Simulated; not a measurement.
# The substitutional impurity Ta_Mg in MgF2 (P4_2/mnm) at charge +2

One charge state (+2) of a substitutional impurity in MgF2 (P4_2/mnm), run in a cell of 72 host atoms with 1 Mg taken out and 1 Ta put in.

Calculated with an electronic-structure code; plane-wave PAW DFT, PBEsol; relaxation and single points of a defect supercell at fixed charge in a uniform background.

## Step 1: The structure

The cell holds 72 atoms: 23 Mg, 48 F and 1 Ta. Its edges and angles: a = 9.279 Å, b = 9.279 Å, c = 9.191 Å, α = 90.0°, β = 90.0°, γ = 90.0°. It derives from MgF2 (space group P4_2/mnm). Nearest the centre at fractional (0.500, 0.500, 0.667): Ta68 at 0.00 Å, F15 at 1.99 Å, F71 at 1.99 Å, F28 at 2.00 Å, F54 at 2.00 Å, F34 at 2.00 Å, F48 at 2.00 Å, Mg62 at 3.06 Å. The cell carries charge +2.

Known beforehand: the electronic dielectric constant, (2.03, 2.03, 2.06), and the static one, (5.73, 5.73, 4.84), from a response run on this crystal (DFPT, PBEsol) at that run's own cell.

The cell's shortest repeat is 9.2 Å.

Spin is on, and the cell's moment is fixed at 1 μB.

## Step 2: Relaxing the atoms, PBEsol

Random displacements of about 0.05 Å break the site symmetry at the start, so that the relaxation can reach a distorted minimum if there is one. Forces are taken at one point at (¼, ¼, ¼). The cell holds 2 electrons fewer than the neutral one, with a uniform background that keeps it neutral on the whole. The electron count is odd, so at least one spin is unpaired; this run locks the moment at 1 μB.

Input file qp2_M1.relax/input.yaml:

```yaml
crystal:
  lattice:
    - [9.27873723, 0.0, 0.0]
    - [0.0, 9.27873723, 0.0]
    - [0.0, 0.0, 9.19092355]
  atoms:
    - { symbol: Mg, position: [0.25, 0.25, 0.16666667] }
    - { symbol: Mg, position: [0.0, 0.0, 0.0] }
    - { symbol: F, position: [0.34826869, 0.34826869, 0.0] }
    - { symbol: F, position: [0.40173131, 0.09826869, 0.16666667] }
    - { symbol: F, position: [0.15173131, 0.15173131, 0.0] }
    - { symbol: F, position: [0.09826869, 0.40173131, 0.16666667] }
    - { symbol: Mg, position: [0.25, 0.25, 0.5] }
    - { symbol: Mg, position: [0.0, 0.0, 0.33333333] }
    - { symbol: F, position: [0.34826869, 0.34826869, 0.33333333] }
    - { symbol: F, position: [0.40173131, 0.09826869, 0.5] }
    - { symbol: F, position: [0.15173131, 0.15173131, 0.33333333] }
    - { symbol: F, position: [0.09826869, 0.40173131, 0.5] }
    - { symbol: Mg, position: [0.25, 0.25, 0.83333333] }
    - { symbol: Mg, position: [0.0, 0.0, 0.66666667] }
    - { symbol: F, position: [0.34826869, 0.34826869, 0.66666667] }
    - { symbol: F, position: [0.40173131, 0.09826869, 0.83333333] }
    - { symbol: F, position: [0.15173131, 0.15173131, 0.66666667] }
    - { symbol: F, position: [0.09826869, 0.40173131, 0.83333333] }
    - { symbol: Mg, position: [0.25, 0.75, 0.16666667] }
    - { symbol: Mg, position: [0.0, 0.5, 0.0] }
    - { symbol: F, position: [0.34826869, 0.84826869, 0.0] }
    - { symbol: F, position: [0.40173131, 0.59826869, 0.16666667] }
    - { symbol: F, position: [0.15173131, 0.65173131, 0.0] }
    - { symbol: F, position: [0.09826869, 0.90173131, 0.16666667] }
    - { symbol: Mg, position: [0.25, 0.75, 0.5] }
    - { symbol: Mg, position: [0.0, 0.5, 0.33333333] }
    - { symbol: F, position: [0.34826869, 0.84826869, 0.33333333] }
    - { symbol: F, position: [0.40173131, 0.59826869, 0.5] }
    - { symbol: F, position: [0.15173131, 0.65173131, 0.33333333] }
    - { symbol: F, position: [0.09826869, 0.90173131, 0.5] }
    - { symbol: Mg, position: [0.25, 0.75, 0.83333333] }
    - { symbol: Mg, position: [0.0, 0.5, 0.66666667] }
    - { symbol: F, position: [0.34826869, 0.84826869, 0.66666667] }
    - { symbol: F, position: [0.40173131, 0.59826869, 0.83333333] }
    - { symbol: F, position: [0.15173131, 0.65173131, 0.66666667] }
    - { symbol: F, position: [0.09826869, 0.90173131, 0.83333333] }
    - { symbol: Mg, position: [0.75, 0.25, 0.16666667] }
    - { symbol: Mg, position: [0.5, 0.0, 0.0] }
    - { symbol: F, position: [0.84826869, 0.34826869, 0.0] }
    - { symbol: F, position: [0.90173131, 0.09826869, 0.16666667] }
    - { symbol: F, position: [0.65173131, 0.15173131, 0.0] }
    - { symbol: F, position: [0.59826869, 0.40173131, 0.16666667] }
    - { symbol: Mg, position: [0.75, 0.25, 0.5] }
    - { symbol: Mg, position: [0.5, 0.0, 0.33333333] }
    - { symbol: F, position: [0.84826869, 0.34826869, 0.33333333] }
    - { symbol: F, position: [0.90173131, 0.09826869, 0.5] }
    - { symbol: F, position: [0.65173131, 0.15173131, 0.33333333] }
    - { symbol: F, position: [0.59826869, 0.40173131, 0.5] }
    - { symbol: Mg, position: [0.75, 0.25, 0.83333333] }
    - { symbol: Mg, position: [0.5, 0.0, 0.66666667] }
    - { symbol: F, position: [0.84826869, 0.34826869, 0.66666667] }
    - { symbol: F, position: [0.90173131, 0.09826869, 0.83333333] }
    - { symbol: F, position: [0.65173131, 0.15173131, 0.66666667] }
    - { symbol: F, position: [0.59826869, 0.40173131, 0.83333333] }
    - { symbol: Mg, position: [0.75, 0.75, 0.16666667] }
    - { symbol: Mg, position: [0.5, 0.5, 0.0] }
    - { symbol: F, position: [0.84826869, 0.84826869, 0.0] }
    - { symbol: F, position: [0.90173131, 0.59826869, 0.16666667] }
    - { symbol: F, position: [0.65173131, 0.65173131, 0.0] }
    - { symbol: F, position: [0.59826869, 0.90173131, 0.16666667] }
    - { symbol: Mg, position: [0.75, 0.75, 0.5] }
    - { symbol: Mg, position: [0.5, 0.5, 0.33333333] }
    - { symbol: F, position: [0.84826869, 0.84826869, 0.33333333] }
    - { symbol: F, position: [0.90173131, 0.59826869, 0.5] }
    - { symbol: F, position: [0.65173131, 0.65173131, 0.33333333] }
    - { symbol: F, position: [0.59826869, 0.90173131, 0.5] }
    - { symbol: Mg, position: [0.75, 0.75, 0.83333333] }
    - { symbol: Ta, position: [0.5, 0.5, 0.66666667] }
    - { symbol: F, position: [0.84826869, 0.84826869, 0.66666667] }
    - { symbol: F, position: [0.90173131, 0.59826869, 0.83333333] }
    - { symbol: F, position: [0.65173131, 0.65173131, 0.66666667] }
    - { symbol: F, position: [0.59826869, 0.90173131, 0.83333333] }
  host:
    repeats: [2, 2, 3]
    atoms:
      - { symbol: Mg, position: [0.5, 0.5, 0.5] }
      - { symbol: Mg, position: [0.0, 0.0, 0.0] }
      - { symbol: F, position: [0.69653738, 0.69653738, 0.0] }
      - { symbol: F, position: [0.80346262, 0.19653738, 0.5] }
      - { symbol: F, position: [0.30346262, 0.30346262, 0.0] }
      - { symbol: F, position: [0.19653738, 0.80346262, 0.5] }
total_charge: 2
basis:
  ecutwfc: 420
  xc_grid: 2
hamiltonian:
  xc: pbesol
  pseudopotentials: { kind: paw, paw: { folder: soft_1 }, xc_functional: pbe }
kpoints:
  mp_grid: { grid: [1, 1, 1], shift: [0.25, 0.25, 0.25] }
magnetization:
  spin_polarized: true
  initial_magnetization: 1
  spin_locking: { lock_magnetization: hard }
scf:
  occupations: { method: fixed }
  max_iter: 60
output:
  forces: true
  charged_corrections:
    epsilon: [2.03, 2.03, 2.06]
    static_epsilon: [5.73, 5.73, 4.84]
    defect_position: [0.5, 0.5, 0.666667]
relax:
  f_tol: 0.02
  max_steps: 80
  random_displacement: { amplitude: 0.05, seed: 7569 }
checkpoint:
  write: "../qp2_M1.relax.run"
  compress: false
  write_wavefunctions: true
  write_every: 100000
```

The run is started by

```sh
dft run input.yaml --threads 4 --pin off --max-ram 15073MiB --backend cpu --events-out ev --progress --plain --runs-dir out
```

Numbers of over 12 decimals in the logs are rounded to 6 here.

The log of the run:

```text
[... repeated set-up lines and file paths are left out, and long positions are rounded to six places ...]
Engine: dft, x86_64-unknown-linux-gnu
Pseudopotentials: kind: paw
Pseudopotential: Mg, paw, valence charge 10, recommended cutoff 420 eV (normal), soft_1/Mg.paw
Pseudopotential: F, paw, valence charge 7, recommended cutoff 420 eV (normal), soft_1/F.paw
Pseudopotential: Ta, paw, valence charge 13, recommended cutoff 420 eV (normal), soft_1/Ta.paw
Functional definition: PBEsol
  exchange = pbesol_x
  correlation = pbesol_c
Crystal: 72 atoms, lattice volume = 791.292 Å³
Basis set: ecut = 420 eV, 15483 PW (Γ), exchange–correlation on 128×128×128 points (8 copies of the dense FFT grid, shifted against one another)
Bands: 361, of which v1, the nominal top of the filled ones, is band 289 counted from 1 (288 counted from 0)
Symmetry: 1 space group operations
k-points: 1
Non-local potential: Mg, projectors of the file, l = 0: 3, l = 1: 2, l = 2: 1
Non-local potential: F, projectors of the file, l = 0: 2, l = 1: 2, l = 2: 1
Non-local potential: Ta, projectors of the file, l = 0: 3, l = 1: 2, l = 2: 2, l = 3: 1
PAW form: soft (Blöchl's): semilocal exchange-correlation on the pseudo side does not see the compensation charge
PAW frozen core: Mg, regenerated for the run's functional, and the local potential with it (the file was generated under x = pbe(κ = 0.804, μ = 0.219515), c = pbe(β = 0.066725))
PAW frozen core: F, regenerated for the run's functional, and the local potential with it (the file was generated under x = pbe(κ = 0.804, μ = 0.219515), c = pbe(β = 0.066725))
PAW frozen core: Ta, regenerated for the run's functional, and the local potential with it (the file was generated under x = pbe(κ = 0.804, μ = 0.219515), c = pbe(β = 0.066725))
PAW one-centre angular grid: Mg, 110 points (default); XC on 64 Gauss nodes
PAW one-centre angular grid: F, 110 points (default); XC on 64 Gauss nodes
PAW one-centre angular grid: Ta, 590 points (default); XC on 64 Gauss nodes
Initial density: superposition of atomic densities (chi_scale 0.1, normalization cell, long waves kept (reshape's long-wave potential 0.24 eV rms))
Starting moments: Σ|m| = 1 μB on 72 of 72 sites
Initial wavefunctions: pseudopotential atomic-orbital guess
Functional: x = pbesol(κ = 0.804, μ = 0.123457), c = pbesol(β = 0.046)
SCF iter   1: F=—  HF=-92360.535811 eV  |F-HF|=—  |Δ(HF+E_count)|=         —  Δρ=6.00e-2 (↑6.00e-2 ↓5.95e-2)  dr2=7.88e1  dr2_m=3.69e-1  M=1.000 μB ∫|m|=1.081 μB  β_m=0.30  ethr=3.10e-3  ⟨swp⟩=4.0  Hψ=2144  notcnv=0  defer=140
preconditioner: auto → Resta (q_TF=auto, 2.588 Å⁻¹)  ε∞=3.1  [insulator: Δε(μ)=0.384 eV  Ē_g=17.989 eV  n_scr=250 (ndim 8)  ℏωp=25.9 eV  f_vac=0.003  ε∞_Penn≈3.1]
spin=Collinear: Resta preconditioning applied to the charge; magnetization (m = ρ↑ − ρ↓) channel mixes plain (no charge-response kernel on spin).
SCF iter   2: F=—  HF=-92342.880351 eV  |F-HF|=—  |Δ(HF+E_count)|=    1.77e1  Δρ=3.58e-2 (↑3.56e-2 ↓3.58e-2)  dr2=3.19e1  dr2_m=1.91e-1  M=1.000 μB ∫|m|=1.071 μB  β_m=0.50  ethr=3.10e-3  ⟨swp⟩=2.5  Hψ=1314  notcnv=0  defer=138
SCF iter   3: F=—  HF=-92333.904124 eV  |F-HF|=—  |Δ(HF+E_count)|=    8.98e0  Δρ=1.15e-2 (↑1.15e-2 ↓1.14e-2)  dr2=4.80e0  dr2_m=1.69e-2  M=1.000 μB ∫|m|=1.063 μB  β_m=0.59  ethr=3.10e-3  ⟨swp⟩=2.0  Hψ=1248  notcnv=0  defer=139
SCF iter   4: F=—  HF=-92332.691702 eV  |F-HF|=—  |Δ(HF+E_count)|=    1.21e0  Δρ=3.95e-3 (↑3.85e-3 ↓3.95e-3)  dr2=4.32e-1  dr2_m=5.11e-4  M=1.000 μB ∫|m|=1.076 μB  β_m=0.64  ethr=8.31e-4  ⟨swp⟩=2.0  Hψ=1117  notcnv=0  defer=141
SCF iter   5: F=—  HF=-92332.633400 eV  |F-HF|=—  |Δ(HF+E_count)|=   5.83e-2  Δρ=1.60e-3 (↑1.60e-3 ↓1.52e-3)  dr2=6.45e-2  dr2_m=2.44e-4  M=1.000 μB ∫|m|=1.084 μB  β_m=0.65  ethr=7.49e-5  ⟨swp⟩=2.0  Hψ=1325  notcnv=0  defer=141
SCF iter   6: F=—  HF=-92332.639661 eV  |F-HF|=—  |Δ(HF+E_count)|=   6.26e-3  Δρ=5.59e-4 (↑5.52e-4 ↓5.59e-4)  dr2=7.03e-3  dr2_m=5.52e-5  M=1.000 μB ∫|m|=1.083 μB  β_m=0.82  ethr=1.12e-5  ⟨swp⟩=2.0  Hψ=977  notcnv=0  defer=141
SCF iter   7: F=—  HF=-92332.648409 eV  |F-HF|=—  |Δ(HF+E_count)|=   8.75e-3  Δρ=1.43e-4 (↑1.43e-4 ↓1.41e-4)  dr2=4.17e-4  dr2_m=1.56e-6  M=1.000 μB ∫|m|=1.082 μB  β_m=0.82  ethr=1.22e-6  ⟨swp⟩=2.0  Hψ=1237  notcnv=0  defer=141
SCF iter   8: F=—  HF=-92332.648545 eV  |F-HF|=—  |Δ(HF+E_count)|=   1.36e-4  Δρ=8.01e-5 (↑8.01e-5 ↓7.95e-5)  dr2=1.20e-4  dr2_m=2.66e-7  M=1.000 μB ∫|m|=1.082 μB  β_m=0.77  ethr=7.23e-8  ⟨swp⟩=2.0  Hψ=982  notcnv=0  defer=141
SCF iter   9: F=-92332.648570 eV  HF=-92332.648568 eV  |F-HF|=1.23e-6  |Δ(HF+E_count)|=   2.33e-5  Δρ=2.17e-5 (↑2.17e-5 ↓2.16e-5)  dr2=9.49e-6  dr2_m=3.98e-8  M=1.000 μB ∫|m|=1.082 μB  ethr=1.73e-9  ⟨swp⟩=3.0  Hψ=2214  notcnv=0
SCF 1 converged in 9 iterations: F = -92332.648570 eV  dr2 = 9.49e-6
  greatest PAW one-centre occupation: 1.000 electrons in one spin orbital (limit 2), on the Mg atom at site 0 (counted from 0), in its partial waves of l = 0
relax step   1: F+E_penalty+E_count = -92332.64856961 eV  Δ(F+E_penalty+E_count) = +0.000e0 eV  max|allowed force component| = 2.704e0 eV/Å  Δτ_max = 0.0000 Å  (9 SCF iters, dr2 threshold 1.00e-5 eV, accepted)
[... the SCF cycles and remarks between the steps are left out from here to the last step ...]
relax step   2: F+E_penalty+E_count = -92334.08569861 eV  Δ(F+E_penalty+E_count) = -1.437e0 eV  max|allowed force component| = 1.375e0 eV/Å  Δτ_max = 0.0898 Å  (6 SCF iters, dr2 threshold 1.00e-4 eV, accepted)
relax step   3: F+E_penalty+E_count = -92334.97460496 eV  Δ(F+E_penalty+E_count) = -8.889e-1 eV  max|allowed force component| = 1.408e-1 eV/Å  Δτ_max = 0.1266 Å  (6 SCF iters, dr2 threshold 1.00e-4 eV, accepted)
relax step   4: F+E_penalty+E_count = -92334.99369462 eV  Δ(F+E_penalty+E_count) = -1.909e-2 eV  max|allowed force component| = 3.116e-2 eV/Å  Δτ_max = 0.0224 Å  (6 SCF iters, dr2 threshold 1.24e-6 eV, accepted)
SCF iter   1: F=—  HF=-92334.992133 eV  |F-HF|=—  |Δ(HF+E_count)|=         —  Δρ=1.80e-4 (↑1.77e-4 ↓1.80e-4)  dr2=4.55e-4  dr2_m=8.34e-7  M=1.000 μB ∫|m|=1.076 μB  β_m=0.30  ethr=7.32e-7  ⟨swp⟩=4.0  Hψ=1521  notcnv=0  defer=141
SCF iter   2: F=—  HF=-92334.992084 eV  |F-HF|=—  |Δ(HF+E_count)|=   4.89e-5  Δρ=1.29e-4 (↑1.26e-4 ↓1.29e-4)  dr2=2.35e-4  dr2_m=4.39e-7  M=1.000 μB ∫|m|=1.076 μB  β_m=0.65  ethr=7.89e-8  ⟨swp⟩=1.0  Hψ=772  notcnv=0  defer=133
SCF iter   3: F=—  HF=-92334.992042 eV  |F-HF|=—  |Δ(HF+E_count)|=   4.19e-5  Δρ=9.95e-6 (↑9.95e-6 ↓9.78e-6)  dr2=1.49e-6  dr2_m=3.18e-9  M=1.000 μB ∫|m|=1.076 μB  β_m=0.68  ethr=4.08e-8  ⟨swp⟩=2.0  Hψ=1103  notcnv=0  defer=133
SCF iter   4: F=—  HF=-92334.993930 eV  |F-HF|=—  |Δ(HF+E_count)|=   1.89e-3  Δρ=4.95e-6 (↑4.88e-6 ↓4.95e-6)  dr2=3.57e-7  dr2_m=6.89e-10  M=1.000 μB ∫|m|=1.076 μB  β_m=0.72  ethr=1.73e-11  ⟨swp⟩=4.0  Hψ=2413  notcnv=0
SCF iter   5: F=-92334.993931 eV  HF=-92334.993931 eV  |F-HF|=4.77e-9  |Δ(HF+E_count)|=   9.25e-8  Δρ=1.26e-6 (↑1.26e-6 ↓1.23e-6)  dr2=3.20e-8  dr2_m=9.70e-11  M=1.000 μB ∫|m|=1.076 μB  ethr=1.73e-11  ⟨swp⟩=4.0  Hψ=1944  notcnv=0
SCF 5 converged in 5 iterations: F = -92334.993931 eV  dr2 = 3.20e-8
relax step   5: F+E_penalty+E_count = -92334.99393054 eV  Δ(F+E_penalty+E_count) = -2.359e-4 eV  max|allowed force component| = 3.554e-3 eV/Å  Δτ_max = 0.0031 Å  (5 SCF iters, accepted)
NSCF: frozen V_eff on 1 k-points
the band table was solved once a step of the walk had ended and its energy, with any forces and stress, was formed, with the checks that follow a solve (3033 applications of the Hamiltonian). They found nothing against the state; [...]
SCF converged after 5 iterations
Magnetization: 1.0000 μB (289.0000 up, 288.0000 down)
Absolute magnetization: 1.0803 μB (∫|ρ↑−ρ↓|, with the PAW one-centre terms)
Spin contamination: 0.0017 ħ² per cell (⟨S²⟩ above its minimum at these occupations)
Per-site moments (μB) at R_I (Å): [(2.2676709277348722e-6, 0.818959), (7.370659973931489e-7, 0.811774), (0.000106344, 0.817668), [... 69 left out ...]
Free energy (F): -92334.993931 eV
Harris-Foulkes:  -92334.993931 eV  (|F-HF|=4.77e-9)
Internal energy: -92334.993931 eV  (E = F + TS)
E sigma→0 (E₀):  -92334.993931 eV
Fermi energy:    6.531764 (↑ 6.531764, ↓ 2.551710) eV
--- Per-component energies (eV) ---
  E_band       = -9699.251047
  E_kinetic    = 11544.733595
  E_local      = -65367.343941  (includes V_loc(G=0)·N_el)
  E_nonlocal   = 8681.325761
  E_hartree    = 22876.653673
  E_xc         = -4581.173052
  E_vxc        = -5738.498507  (∫ρ·V_xc dr)
  E_paw        = -24364.297554  (= ΣΔE_a)
  E_vpaw       = -4572.802594  (= ΣTr[D̂ρ^β])
  E_aug_tail   = 0.030146  (compensation charges beyond the density's cutoff)
  E_ewald      = -41128.527352
  E_core_change = 3.604794  (= ΣΔE_core)
  E_smearing   = -0.000000  (= −TS)
  E_closure    = -0.000000  (closes the sum)
  E_deformation_potential = 26.288316  (in the stress; not in F)
  Σ components = -92334.993931   (vs F -92334.993931, Δ=0.00e0)
--- Forces (eV/Å), atoms counted from 1 ---
  atom   1  Mg     0.00063505     0.00081169     0.00014823
  atom   2  Mg    -0.00004744    -0.00018387    -0.00007141
  [... 12 atoms left out ...]
  atom  15  F     -0.00089327    -0.00076368    -0.00044484
  [... 12 atoms left out ...]
  atom  28  F     -0.00090557     0.00016276    -0.00190870
  [... 5 atoms left out ...]
  atom  34  F      0.00056015     0.00034112     0.00145246
  atom  35  F      0.00092962    -0.00001356     0.00017879
  [... 12 atoms left out ...]
  atom  48  F     -0.00034720    -0.00076060    -0.00164028
  [... 5 atoms left out ...]
  atom  54  F      0.00109116    -0.00037213     0.00200907
  [... 1 atom left out ...]
  atom  56  Mg     0.00010493    -0.00039615     0.00355454
  [... 5 atoms left out ...]
  atom  62  Mg    -0.00008133     0.00020973    -0.00322824
  [... 5 atoms left out ...]
  atom  68  Ta     0.00007998    -0.00012689    -0.00033380
  [... 2 atoms left out ...]
  atom  71  F      0.00118263     0.00090700     0.00041951
  [... 1 atom left out ...]
  max |Σ_I F_I| component: 5.40e-5 eV/Å
--- Charged-cell corrections in eV (Makov–Payne, q = +2.000 e, ε = [5.730, 5.730, 4.840]) ---
  F (periodic)     = -92334.993931  (uncorrected; the corrections below are reported, never added to it)
  E_corr1          = +1.627891  (monopole, q²α_M/2ε̄L, of the cell on which ε is isotropic)
  F Makov-Payne    = -92333.366040  (F + E_corr1; no measured alignment; for a localised charge, not one spread in a band: unchecked)
  no potential alignment in this run, which stands beside a crystal: run the host's input off dft write-host-input, and read the two finished runs by dft place-levels (neither reads a slab, a wire or a sheet, whose cell leaves a vacuum)
--- Band table (eV) ---
  k-point 0 ↑: bands = ["-68.2161", "-68.2133", "-67.9872", "-67.9872", [... 353 left out ...] "18.0069", "18.0246", "18.0364", "18.1322"]
  k-point 0 ↓: bands = ["-68.2150", "-68.2122", "-67.9872", "-67.9872", [... 353 left out ...] "18.0160", "18.0307", "18.0384", "18.1404"]
--- Relaxed structure (5 steps of the walk, 5 accepted, 0 SCFs on fresh bases) ---
  F+E_penalty+E_count = -92334.99393054 eV   max|allowed force component| = 3.554e-3 eV/Å
  atoms:
    - { symbol: Mg, position: [0.251296, 0.251684, 0.167204] }
    - { symbol: Mg, position: [-0.000252, 0.000128, 0.004011] }
    [... 12 atoms left out ...]
    - { symbol: F, position: [0.352616, 0.353004, 0.667204] }
    [... 12 atoms left out ...]
    - { symbol: F, position: [0.403978, 0.595915, 0.497273] }
    [... 5 atoms left out ...]
    - { symbol: F, position: [0.403937, 0.595898, 0.837137] }
    - { symbol: F, position: [0.158075, 0.648046, 0.667190] }
    [... 12 atoms left out ...]
    - { symbol: F, position: [0.595535, 0.404383, 0.497283] }
    [... 5 atoms left out ...]
    - { symbol: F, position: [0.595491, 0.404358, 0.837137] }
    [... 1 atom left out ...]
    - { symbol: Mg, position: [0.499733, 0.500146, 0.011984] }
    [... 5 atoms left out ...]
    - { symbol: Mg, position: [0.499742, 0.500125, 0.322428] }
    [... 5 atoms left out ...]
    - { symbol: Ta, position: [0.499732, 0.500139, 0.667208] }
    [... 2 atoms left out ...]
    - { symbol: F, position: [0.646847, 0.647271, 0.667207] }
    [... 1 atom left out ...]
```

Run time: 2.2 min. Hardware: 4 threads of Intel Xeon Platinum 8259CL at 2.50GHz (Skylake/Cascade Lake), shared host; peak memory 3.3 GiB.

The steps of the relaxation:

```tsv
step	energy less that of the first step (eV)	largest force component (eV/Å)
1	0.0000	2.7035
2	-1.4371	1.3747
3	-2.3260	0.1408
4	-2.3451	0.0312
5	-2.3454	0.0036
```

The atoms that moved most (Å, from the sites as typed, ahead of the random displacement, the mean shift of all atoms taken out):

```tsv
atom	dx	dy	dz	length
Mg67	0.092	0.092	0.074	0.149
Mg7	-0.092	-0.092	-0.074	0.149
Mg61	0.092	0.092	-0.074	0.149
Mg13	-0.092	-0.092	0.074	0.149
Mg56	0.000	0.000	0.105	0.105
Mg62	0.000	0.000	-0.105	0.105
Mg49	0.065	-0.065	0.011	0.092
Mg25	-0.065	0.065	-0.011	0.092
```

The largest force component ends at 0.0036 eV/Å, within the tolerance of 0.02 eV/Å. The energy fell by 2.35 eV, counted from the randomly displaced start.

Neighbours of Ta68 at the end:

```tsv
atom	distance (Å)
F71	1.931
F15	1.931
F54	2.005
F28	2.005
F48	2.005
F34	2.005
Mg56	3.169
Mg62	3.169
```

(Continued in part 2 of 2.)

[Logs are printed without paths, hosts, clocks, repeated set-up lines and the standing remarks that a program may print on its own settings, such as how far it seeks lower states.]

[Hosts, paths, dates, database ids (printed as entryN), source tags and the programs' standing remarks are cut or masked in the printed files.]

[A defect's name tells the site on which it was built; relaxed atoms can leave that site.]

[For some hosts the program warned that the k-mesh of the response run may be too coarse for force constants and the static dielectric constant; such warnings are not shown here.]
